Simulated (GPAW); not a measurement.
**Quasiparticle gap of Cu2O (Cuprite) in GPAW**

How does a plane-wave GW calculation on Cu2O (Cuprite) run from the first input to the gap?

Main program and level: GPAW 26.7.0; PBE and many-body steps on it, plane waves.

The database entry behind the starting cell differs from later determinations by our own check (0.1 to 0.3 % short, probably kX units), so it need not match the best structure at ambient conditions.

## Step 1: Starting point

Symmetry: Pn-3m, No. 224, cubic system. The conventional cell has a = 4.260 Å, b = 4.260 Å, c = 4.260 Å, α = 90.00°, β = 90.00°, γ = 90.00°. Nearest to Cu lie 2 O at 1.84 Å. Nearest to O lie 4 Cu at 1.84 Å. Farther neighbours and most contacts between anions are not listed.

The cell and positions come from the Crystallography Open Database and are kept as given unless a step says otherwise.

## Step 2: Ground state

This step: GPAW 26.7.0; DFT, PBE, plane waves, PAW.

The ground-state density comes first.

Input file run.py:

```python
import json
import numpy as np
from gpaw.mpi import world
from ase import Atoms
from gpaw import GPAW, PW, FermiDirac

atoms = Atoms(['Cu', 'Cu', 'Cu', 'Cu', 'O', 'O'],
    cell=[[4.2600000000, 0.0000000000, 0.0000000000],
      [0.0000000000, 4.2600000000, 0.0000000000],
      [0.0000000000, 0.0000000000, 4.2600000000]],
    scaled_positions=[[0.2500000000, 0.2500000000, 0.2500000000],
      [0.2500000000, 0.7500000000, 0.7500000000],
      [0.7500000000, 0.7500000000, 0.2500000000],
      [0.7500000000, 0.2500000000, 0.7500000000],
      [0.0000000000, 0.0000000000, 0.0000000000],
      [0.5000000000, 0.5000000000, 0.5000000000]],
    pbc=(True, True, True))
calc = GPAW(mode=PW(600),
    xc='PBE',
    kpts={'size': (6, 6, 6), 'gamma': True},
    occupations=FermiDirac(0.001),
    nbands=-9,
    convergence={'density': 1e-6, 'bands': -3},
    maxiter=100,
    txt='gs.txt')
atoms.calc = calc
res = {'energy': atoms.get_potential_energy()}
kpts = calc.get_ibz_k_points()
res['kpts'] = kpts
res['eigenvalues'] = [calc.get_eigenvalues(kpt=k) for k in range(len(kpts))]
res['n_electrons'] = calc.get_number_of_electrons()
calc.write('gs.gpw')

if world.rank == 0:
    with open('result.json', 'w') as f:
        json.dump(res, f, default=lambda x: x.tolist())
```

Run with:

```bash
> mpirun -n 4 gpaw python run.py
```

Numbers of over 12 decimals in the logs are rounded to 6 here.

The program printed:

```text
__  _  _
 | _ |_)|_||  |
 |__||  | ||/\| - 26.7.0

Input parameters:
  mode=PW(ecut=600.0),
  convergence={'density': 1e-06, 'bands': -3},
  kpts=MonkhorstPack(size=(6, 6, 6), gamma=True),
  maxiter=100,
  nbands=-9,
  occupations=Occupations(name='fermi-dirac', width=0.001, fixmagmom=False),
  xc=XC(name='PBE')
  [... matrices ...]
Diagonalizing LCAO Hamiltonian
Converting LCAO to pw mode
    .---------.
   /|         |
  / | Cu      |
 *  |         |
 |  |  O CuCu |
 |  .---------.
 | /Cu       /
 |/         /
 O---------*

Atoms  # Å, Bohr magnetons
|   | symbol |        x |        y |        z |    initial magnetic moments |
| 0 |     Cu | 1.065000 | 1.065000 | 1.065000 | ( 0.0000,  0.0000,  0.0000) |
| 1 |     Cu | 1.065000 | 3.195000 | 3.195000 | ( 0.0000,  0.0000,  0.0000) |
| 2 |     Cu | 3.195000 | 3.195000 | 1.065000 | ( 0.0000,  0.0000,  0.0000) |
| 3 |     Cu | 3.195000 | 1.065000 | 3.195000 | ( 0.0000,  0.0000,  0.0000) |
| 4 |      O | 0.000000 | 0.000000 | 0.000000 | ( 0.0000,  0.0000,  0.0000) |
| 5 |      O | 2.130000 | 2.130000 | 2.130000 | ( 0.0000,  0.0000,  0.0000) |

Unit cell  # Å
| periodic |        x |        y |        z |  lengths |    angles |
|      yes | 4.260000 | 0.000000 | 0.000000 | 4.260000 | 90.000000 |
|      yes | 0.000000 | 4.260000 | 0.000000 | 4.260000 | 90.000000 |
|      yes | 0.000000 | 0.000000 | 4.260000 | 4.260000 | 90.000000 |

Number of symmetries: 24
Symmetry operations  # r_c * U_cc + t_c -> r_c
|    | kind |            matrix            |
|  0 |  E   |  1, 0, 0,  0, 1, 0,  0, 0, 1 |
|  1 |  σ   |  1, 0, 0,  0, 0, 1,  0, 1, 0 |
|  2 |  σ   |  1, 0, 0,  0, 0,-1,  0,-1, 0 |
|  3 |  C2  |  1, 0, 0,  0,-1, 0,  0, 0,-1 |
|  4 |  σ   |  0, 1, 0,  1, 0, 0,  0, 0, 1 |
|  5 |  C3  |  0, 1, 0,  0, 0, 1,  1, 0, 0 |
|  6 |  C3  |  0, 1, 0,  0, 0,-1, -1, 0, 0 |
|  7 |  S4  |  0, 1, 0, -1, 0, 0,  0, 0,-1 |
|  8 |  C3  |  0, 0, 1,  1, 0, 0,  0, 1, 0 |
|  9 |  σ   |  0, 0, 1,  0, 1, 0,  1, 0, 0 |
| 10 |  S4  |  0, 0, 1,  0,-1, 0, -1, 0, 0 |
| 11 |  C3  |  0, 0, 1, -1, 0, 0,  0,-1, 0 |
| 12 |  C3  |  0, 0,-1,  1, 0, 0,  0,-1, 0 |
| 13 |  σ   |  0, 0,-1,  0, 1, 0, -1, 0, 0 |
| 14 |  S4  |  0, 0,-1,  0,-1, 0,  1, 0, 0 |
| 15 |  C3  |  0, 0,-1, -1, 0, 0,  0, 1, 0 |
| 16 |  S4  |  0,-1, 0,  1, 0, 0,  0, 0,-1 |
| 17 |  C3  |  0,-1, 0,  0, 0, 1, -1, 0, 0 |
| 18 |  C3  |  0,-1, 0,  0, 0,-1,  1, 0, 0 |
| 19 |  σ   |  0,-1, 0, -1, 0, 0,  0, 0, 1 |
| 20 |  C2  | -1, 0, 0,  0, 1, 0,  0, 0,-1 |
| 21 |  S4  | -1, 0, 0,  0, 0, 1,  0,-1, 0 |
| 22 |  S4  | -1, 0, 0,  0, 0,-1,  0, 1, 0 |
| 23 |  C2  | -1, 0, 0,  0,-1, 0,  0, 0, 1 |

BZ-sampling:
  Number of BZ points: 216
  Number of IBZ points: 20

  Monkhorst-Pack size: [6, 6, 6]
  Monkhorst-Pack shift: [0.083333, 0.083333, 0.083333]

K-points  # in reciprocal-cell coordinates
|     |                                coordinates |     weight |
|   0 | (  0.00000000,   0.00000000,   0.00000000) | 0.00462963 |
|   1 | (  0.16666667,   0.00000000,   0.00000000) | 0.02777778 |
|   2 | (  0.16666667,   0.16666667,   0.00000000) | 0.05555556 |
|   3 | (  0.16666667,   0.16666667,   0.16666667) | 0.03703704 |
|   4 | (  0.33333333,   0.00000000,   0.00000000) | 0.02777778 |
|   5 | (  0.33333333,   0.16666667,   0.00000000) | 0.11111111 |
|   6 | (  0.33333333,   0.16666667,   0.16666667) | 0.11111111 |
|   7 | (  0.33333333,   0.33333333,   0.00000000) | 0.05555556 |
|   8 | (  0.33333333,   0.33333333,   0.16666667) | 0.11111111 |
|   9 | (  0.33333333,   0.33333333,   0.33333333) | 0.03703704 |
| ... |                                            |            |
|  19 | (  0.50000000,   0.50000000,   0.50000000) | 0.00462963 |

Plane wave coefficients: 2601
Cutoff: 600.0 eV

Spin-components: 1 (collinear spins)
Bands:           37
Projectors:      34
Spin-degeneracy: 2
Datatype:        complex128

  Storage: CPU
  Wave functions: 30_227_520 bytes (7_556_880 per core)
  Projectors: 21_240_960 bytes (5_310_240 per core)
  [... matrices ...]
Parallelization:
  kpt:    4
  domain: 1
  band:   1

Density:
  Valence electrons: 56.0
  Components: 1
  Grid points: [25 25 25]
  Charge: 0.0  # |e|

Potential:
  Grid points: [25 25 25]

species:
  Cu:
    name:    Copper
    Z:       29.0
    valence: 11
    core:    18
    charge:  0.0  # [|e|]
    compensation charges:
      type: gauss
      rc: 0.33  # [Å]
      lmax: 2
    cutoffs:
      filter: 2.06  # [Å]
      core: 2.43  # [Å]
    projectors
    | kind |    occ | energy [eV] | rcut [Å] |
    |   4s |  1.000 |      -4.609 |    1.164 |
    |   4p |  0.000 |      -0.698 |    1.164 |
    |   3d | 10.000 |      -5.039 |    1.058 |
    |    s |        |      22.603 |    1.164 |
    |    p |        |      26.513 |    1.164 |
    |    d |        |      22.172 |    1.058 |

    Using partial waves for Cu as LCAO basis

  O:
    name:    Oxygen
    Z:       8.0
    valence: 6
    core:    2
    charge:  0.0  # [|e|]
    compensation charges:
      type: gauss
      rc: 0.21  # [Å]
      lmax: 2
    cutoffs:
      filter: 1.17  # [Å]
      core: 0.83  # [Å]
    projectors
    | kind |    occ | energy [eV] | rcut [Å] |
    |   2s |  2.000 |     -23.961 |    0.688 |
    |   2p |  4.000 |      -9.029 |    0.598 |
    |    s |        |       3.251 |    0.688 |
    |    p |        |      18.182 |    0.598 |
    |    d |        |       0.000 |    0.619 |

    Using partial waves for O as LCAO basis

Reference energy: -184167.511967  # eV

eigensolver:
  PPCG
  Converge bands: -3
  niter=2

density mixing:
  MSR1-Mixer
  Pratt-step length: 0.05
  Maximum mixing coefficient: 0.75
  Old densities: 10
  SVD Regularization: 0.005
  Good broyden scale: 1.0
  Trust region scale: 1.0
  Backstep threshold: 4.0
  History deletion threshold: 6.0
  Fourier metric: weight=20.0, sigma=0.015

occupation numbers:
  Fermi-Dirac:
    width: 0.0010  # eV

poisson solver:
  ecut: 4800.0  # eV

xc functional:
  name: PBE with 2 nearest neighbor stencil

Initialization done in: 2.544 s

convergence criteria:
- Maximum integral of absolute [dens]ity change: 1e-06 electrons / valence electron
- Maximum [total energy] change in last 3 cyles: 0.0005 eV / valence electron
- Maximum integral of absolute [eigenst]ate change: 4e-08 eV^2 / valence electron
maximum number of iterations: 100

SCF iterations
|iter     |     time |      energy | eigst |  dens |
|iter:   1|  |  -33.110450 | +0.63 |       |
|iter:   2|  |  -30.639536 | -0.73 | -0.96 |
|iter:   3|  |  -27.207449 | -0.60 | -1.09 |
|iter:   4|  |  -27.151463 | -2.08 | -1.73 |
|iter:   5|  |  -27.117300 | -2.64 | -1.87 |
|iter:   6|  |  -27.115344 | -3.46 | -2.50 |
|iter:   7|  |  -27.115383c| -4.43 | -3.13 |
|iter:   8|  |  -27.115399c| -4.84 | -3.47 |
|iter:   9|  |  -27.115398c| -5.30 | -4.22 |
|iter:  10|  |  -27.115397c| -5.57 | -4.50 |
|iter:  11|  |  -27.115397c| -5.74 | -4.85 |
|iter:  12|  |  -27.115397c| -5.87 | -5.93 |
|iter:  13|  |  -27.115397c| -6.02 | -6.29c|
|iter:  14|  |  -27.115397c| -6.15 | -7.16c|
|iter:  15|  |  -27.115397c| -6.29 | -7.50c|
|iter:  16|  |  -27.115397c| -6.42 | -7.85c|
|iter:  17|  |  -27.115397c| -6.57 | -7.81c|
|iter:  18|  |  -27.115397c| -6.69 | -8.30c|
|iter:  19|  |  -27.115397c| -6.84 | -8.10c|
|iter:  20|  |  -27.115397c| -6.96 | -9.12c|
|iter:  21|  |  -27.115397c| -7.10 | -8.83c|
|iter:  22|  |  -27.115397c| -7.25 | -9.11c|
|iter:  23|  |  -27.115397c| -7.18 | -9.58c|
|iter:  24|  |  -27.115397c| -6.99 | -9.51c|
|iter:  25|  |  -27.115397c| -7.45c| -9.90c|

Converged in 25 steps
SCF loop duration: 11.519 s (0.461 s/step)
Energy contributions relative to reference atoms: (reference = -184167.511967)
  [... matrices ...]
Energy contributions:
  Kinetic:          -6.208742
  Coulomb:          -2.947397
  Zero:              0.471121
  External:          0.000000
  Xc:              -18.430379
  Entropy:          -0.000000
  Spinorbit:         0.000000
  ----------------------------
  Free energy:     -27.115397
  Extrapolated:    -27.115397

dipole moment: (-11.952808, -11.952808, -11.952808)  # |e|*Ang

Fermi level: 5.782
Eigenvalues  # (at kpt = [0.000, 0.000, 0.000])
| band index |      eig [eV] | occ [0-2] |
|          0 |       -14.786 |     2.000 |
|        ... |               |           |
|         20 |         3.585 |     2.000 |
|         21 |         3.585 |     2.000 |
|         22 |         3.778 |     2.000 |
|         23 |         3.778 |     2.000 |
|         24 |         3.778 |     2.000 |
|         25 |         5.354 |     2.000 |
|         26 |         5.354 |     2.000 |
|         27 |         5.354 |     2.000 |
|         28 |         5.898 |     0.000 |
[...]
|         32 |        13.296 |     0.000 |
|         33 |        13.296 |     0.000 |
|         34 |        14.668 |     0.000 |
|         35 |        14.668 |     0.000 |
|         36 |        15.908 |     0.000 |

Gap: 0.544 eV
Transition (v -> c):
  (s=0, k=0, n=27, [0.00, 0.00, 0.00]) -> (s=0, k=0, n=28, [0.00, 0.00, 0.00])
No difference between direct/indirect transitions
# Writing to gs.gpw (mode='')
  [... matrices ...]
```

Elapsed: 16 s, on 4 MPI ranks of Intel Xeon 6975P-C (Granite Rapids), shared host; peak memory 0.8 GiB.

Numbers from this step:

```
total energy               : -27.12 eV
gap                        : 0.5438 eV
k of the valence top       : 0, 0, 0
k of the conduction bottom : 0, 0, 0
least direct gap           : 0.5438 eV
```

The gap is direct, at Γ.

## Step 3: Bands along the symmetry lines

Levels along a band path, at the cheap level, show where the edges lie and whether the meshes to come will hold them.

Input file run.py:

```python
import json
import numpy as np
from gpaw.mpi import world
from gpaw import GPAW

path = [[0.000000, 0.000000, 0.000000],
    [0.000000, 0.062500, 0.000000],
    [0.000000, 0.125000, 0.000000],
    [0.000000, 0.187500, 0.000000],
    [0.000000, 0.250000, 0.000000],
    [0.000000, 0.312500, 0.000000],
    [0.000000, 0.375000, 0.000000],
    [0.000000, 0.437500, 0.000000],
    [0.000000, 0.500000, 0.000000],
    [0.062500, 0.500000, 0.000000],
    [0.125000, 0.500000, 0.000000],
    [0.187500, 0.500000, 0.000000],
    [0.250000, 0.500000, 0.000000],
    [0.312500, 0.500000, 0.000000],
    [0.375000, 0.500000, 0.000000],
    [0.437500, 0.500000, 0.000000],
    [0.500000, 0.500000, 0.000000],
    [0.437500, 0.437500, 0.000000],
    [0.375000, 0.375000, 0.000000],
    [0.312500, 0.312500, 0.000000],
    [0.250000, 0.250000, 0.000000],
    [0.187500, 0.187500, 0.000000],
    [0.125000, 0.125000, 0.000000],
    [0.062500, 0.062500, 0.000000],
    [0.000000, 0.000000, 0.000000],
    [0.062500, 0.062500, 0.062500],
    [0.125000, 0.125000, 0.125000],
    [0.187500, 0.187500, 0.187500],
    [0.250000, 0.250000, 0.250000],
    [0.312500, 0.312500, 0.312500],
    [0.375000, 0.375000, 0.375000],
    [0.437500, 0.437500, 0.437500],
    [0.500000, 0.500000, 0.500000],
    [0.437500, 0.500000, 0.437500],
    [0.375000, 0.500000, 0.375000],
    [0.312500, 0.500000, 0.312500],
    [0.250000, 0.500000, 0.250000],
    [0.187500, 0.500000, 0.187500],
    [0.125000, 0.500000, 0.125000],
    [0.062500, 0.500000, 0.062500],
    [0.000000, 0.500000, 0.000000],
    [0.500000, 0.500000, 0.500000],
    [0.500000, 0.500000, 0.437500],
    [0.500000, 0.500000, 0.375000],
    [0.500000, 0.500000, 0.312500],
    [0.500000, 0.500000, 0.250000],
    [0.500000, 0.500000, 0.187500],
    [0.500000, 0.500000, 0.125000],
    [0.500000, 0.500000, 0.062500],
    [0.500000, 0.500000, 0.000000]]
calc = GPAW('gs.gpw').fixed_density(kpts=path,
    symmetry='off',
    nbands=38,
    convergence={'bands': 34},
    txt='bands.txt')
res = {}
kpts = calc.get_ibz_k_points()
res['kpts'] = kpts
res['eigenvalues'] = [calc.get_eigenvalues(kpt=k) for k in range(len(kpts))]
res['n_electrons'] = calc.get_number_of_electrons()

if world.rank == 0:
    with open('result.json', 'w') as f:
        json.dump(res, f, default=lambda x: x.tolist())
```

Run with:

```bash
> mpirun -n 4 gpaw python run.py
```

The program printed:

```text
Diagonalizing LCAO Hamiltonian
Converting LCAO to pw mode
convergence criteria:
- Maximum integral of absolute [eigenst]ate change: 4e-08 eV^2 / valence electron
maximum number of iterations: 100

SCF iterations
|iter     |     time |      energy | eigst |  dens |
|iter:   1|  |             | +0.51 |       |
|iter:   2|  |             | -0.85 |       |
|iter:   3|  |             | -1.85 |       |
[...]
|iter:   9|  |             | -6.43 |       |
|iter:  10|  |             | -7.04 |       |
|iter:  11|  |             | -7.61c|       |
SCF steps: 11
  __  _  _
 | _ |_)|_||  |
 |__||  | ||/\| - 26.7.0

Input parameters:
  mode=PW(ecut=600.0),
  convergence={'bands': 34},
  gpts=array([25, 25, 25]),
  kpts=KPoints(kpts=array([[0.    , 0.    , 0.    ],
         [0.    , 0.0625, 0.    ],
         [0.    , 0.125 , 0.    ],
         [0.    , 0.1875, 0.    ],
         [0.    , 0.25  , 0.    ],
         [0.    , 0.3125, 0.    ],
         [0.    , 0.375 , 0.    ],
         [0.    , 0.4375, 0.    ],
[...]
[0.0625, 0.5   , 0.    ],
[...]
[0.1875, 0.5   , 0.    ],
[...]
[0.3125, 0.5   , 0.    ],
[...]
[0.4375, 0.5   , 0.    ],
[...]
[0.4375, 0.4375, 0.    ],
[...]
[0.3125, 0.3125, 0.    ],
[...]
[0.1875, 0.1875, 0.    ],
[...]
[0.0625, 0.0625, 0.    ],
[...]
[0.0625, 0.0625, 0.0625],
[...]
[0.1875, 0.1875, 0.1875],
[...]
[0.3125, 0.3125, 0.3125],
[...]
[0.4375, 0.4375, 0.4375],
[...]
[0.4375, 0.5   , 0.4375],
[...]
[0.3125, 0.5   , 0.3125],
[...]
[0.1875, 0.5   , 0.1875],
[...]
[0.0625, 0.5   , 0.0625],
[...]
[0.5   , 0.5   , 0.4375],
[...]
[0.5   , 0.5   , 0.3125],
         [0.5   , 0.5   , 0.25  ],
         [0.5   , 0.5   , 0.1875],
         [0.5   , 0.5   , 0.125 ],
         [0.5   , 0.5   , 0.0625],
         [0.5   , 0.5   , 0.    ]])),
  maxiter=100,
  nbands=38,
  occupations=Occupations(name='fermi-dirac', width=0.001, fixmagmom=False),
  parallel={},
  symmetry=Symmetry(point_group=False, time_reversal=False),
  xc=XC(name='PBE')
```

The job ended after 17 s (4 MPI ranks; peak memory 0.92 GiB).

Numbers from this step:

* gap: 0.5438 eV
* k of the valence top: 0, 0, 0
* k of the conduction bottom: 0, 0, 0
* least direct gap: 0.5438 eV

The gap is 0.544 eV, as in the run before at this level.

The electronic bands at the labelled points (eV, zero at the top of the highest filled band):

```tsv
point	band 25	band 26	band 27	band 28	band 29	band 30	band 31	band 32
Γ	-1.58	0.00	0.00	0.00	0.54	1.23	1.23	7.94
halfway	-1.56	-1.37	-0.15	-0.15	1.07	2.14	2.60	6.99
X	-1.21	-1.21	-0.39	-0.39	2.27	2.27	4.23	4.23
halfway	-1.26	-1.26	-0.54	-0.54	2.24	2.25	3.91	3.91
M	-1.22	-1.22	-0.66	-0.66	1.92	1.92	3.86	3.86
halfway	-1.50	-1.25	-0.58	-0.28	1.47	2.55	3.17	5.40
Γ	-1.58	0.00	0.00	0.00	0.54	1.23	1.23	7.94
halfway	-1.49	-0.87	-0.87	-0.47	1.87	3.16	3.16	4.63
R	-0.99	-0.57	-0.57	-0.57	2.45	2.45	2.45	4.90
halfway	-1.28	-1.10	-0.69	-0.57	2.32	2.91	3.08	4.51
X	-1.21	-1.21	-0.39	-0.39	2.27	2.27	4.23	4.23
jump to R	-0.99	-0.57	-0.57	-0.57	2.45	2.45	2.45	4.90
halfway	-0.96	-0.96	-0.85	-0.60	1.78	3.30	3.30	3.50
M	-1.22	-1.22	-0.66	-0.66	1.92	1.92	3.86	3.86
```

## Step 4: Empty states on the mesh, 4×4×4 mesh, 332 bands

The sums over transitions need many empty states on a uniform mesh; this step solves for them.

Input file run.py:

```python
import json
import numpy as np
from gpaw.mpi import world
from gpaw import GPAW

calc = GPAW('gs.gpw').fixed_density(kpts={'size': (4, 4, 4), 'gamma': True},
    parallel={'domain': 1, 'band': 1},
    txt='nscf.txt')
calc.diagonalize_full_hamiltonian(nbands=332)
calc.write('full.gpw', mode='all')
res = {}
kpts = calc.get_ibz_k_points()
res['kpts'] = kpts
res['eigenvalues'] = [calc.get_eigenvalues(kpt=k) for k in range(len(kpts))]
res['n_electrons'] = calc.get_number_of_electrons()

if world.rank == 0:
    with open('result.json', 'w') as f:
        json.dump(res, f, default=lambda x: x.tolist())
```

Run with:

```bash
> mpirun -n 4 gpaw python run.py
```

The program printed:

```text
Diagonalizing LCAO Hamiltonian
Converting LCAO to pw mode
convergence criteria:
- Maximum integral of absolute [eigenst]ate change: 4e-08 eV^2 / valence electron
maximum number of iterations: 100

SCF iterations
|iter     |     time |      energy | eigst |  dens |
|iter:   1|  |             | +0.54 |       |
|iter:   2|  |             | -0.85 |       |
|iter:   3|  |             | -1.85 |       |
[...]
|iter:   9|  |             | -6.27 |       |
|iter:  10|  |             | -6.87 |       |
|iter:  11|  |             | -7.51c|       |
SCF steps: 11
  __  _  _
 | _ |_)|_||  |
 |__||  | ||/\| - 26.7.0

Input parameters:
  mode=PW(ecut=600.0),
  convergence={'density': 1e-06, 'bands': -3},
  gpts=array([25, 25, 25]),
  kpts=MonkhorstPack(size=(4, 4, 4), gamma=True),
  maxiter=100,
  nbands=37,
  occupations=Occupations(name='fermi-dirac', width=0.001, fixmagmom=False),
  parallel={'domain': 1, 'band': 1},
  xc=XC(name='PBE')
Matrix size: 2561x2561
# Writing to full.gpw (mode='all')
  [... matrices ...]

timing:  # [seconds]
  Total: 33.219  # ━━━━━━━━━━━━━━━━━━━━━━━━━━━━━━━━━━━━━━━━━━━━━━━━━━━━━━━━━━
```

Wall time 41 s (4 MPI ranks); peak memory 2.9 GiB; 2.7 min of CPU time.

Numbers from this step:

```yaml
gap: 0.5438 eV
k_of_the_valence_top: 0, 0, 0
k_of_the_conduction_bottom: 0, 0, 0
least_direct_gap: 0.5438 eV
k_points_computed: 10
lowest_point_of_the_top_converged_band_above_the_valence_top: 133.0171 eV
```

On this mesh the gap is 0.544 eV.

(Continued in part 2 of 2.)

[Paths, hosts, dates, memory and timing lines, banners, echoed tables and standing remarks are left out of the program output.]

[Logs are printed without paths, hosts, clocks, repeated set-up lines and the standing remarks that a program may print on its own settings, such as how far it seeks lower states.]

[Runs of the session that timed out or met a known fault of the program may be left out.]

[Hosts, paths, dates, database ids (printed as entryN), source tags and the programs' standing remarks are cut or masked in the printed files.]
